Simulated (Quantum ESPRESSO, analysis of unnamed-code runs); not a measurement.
Entries from a set of simulations; values are calculated unless marked as measured.

**Vibrations at H_i in YOF (P4/nmm) from displaced atoms (Quantum ESPRESSO)**

The cell holds 49 atoms: 16 Y, 16 O, 16 F and 1 H. Its edges and angles: a = 7.542 Å, b = 7.542 Å, c = 10.711 Å, α = 90.0°, β = 90.0°, γ = 90.0°. It derives from YOF. Nearest the centre at fractional (0.612, 0.500, 0.703): H49 at 0.15 Å, O45 at 0.88 Å, Y43 at 2.13 Å, O34 at 2.14 Å, O46 at 2.15 Å, Y44 at 2.31 Å, Y32 at 2.32 Å, F48 at 2.32 Å. The cell carries charge +1.

```yaml
method: Quantum ESPRESSO plane-wave DFT, LDA, GBRV 1.5 LDA potentials; relaxation of all atoms of a defect supercell at fixed charge in a uniform background (and 2 further levels or steps)
program: Quantum ESPRESSO 7.5 and analysis of the unnamed code runs 0.2.0
settings_of_one_run: cutoff 612.256 eV, 200 bands, valence O: 6.0, F: 7.0, Y: 11.0, H: 1.0 e, potential kinds O: us, F: us, Y: us, H: us, LDA form PZ81
cost: 49 runs, 29 min in all on 4 MPI ranks of Arm Neoverse V1, shared host (the runs of this entry)
notes: The cell carries charge +1 in a uniform background. Limits: harmonic modes at zero temperature, one cell at the zone centre, and LDA’s own bond lengths, which move frequencies by a few per cent; hydrogen in a bridge or a short hydrogen bond is strongly anharmonic, and modes on the outer displaced atoms depend on the cut.
atoms_displaced: 8
highest_modes: 3537, 996, 783, 517 cm⁻¹
highest_mode_lies_on: H49, share 0.94
```

The highest mode lies at 3537 cm⁻¹, with a share of 0.94 on H49. In the relaxed cell the nearest neighbours of H49 are O45 at 0.99 Å, O34 at 2.14 Å and O46 at 2.18 Å.

[Logs are printed without paths, hosts, clocks, repeated set-up lines and the standing remarks that a program may print on its own settings, such as how far it seeks lower states.]

[Hosts, paths, dates, database ids (printed as entryN), source tags and the programs' standing remarks are cut or masked in the printed files.]
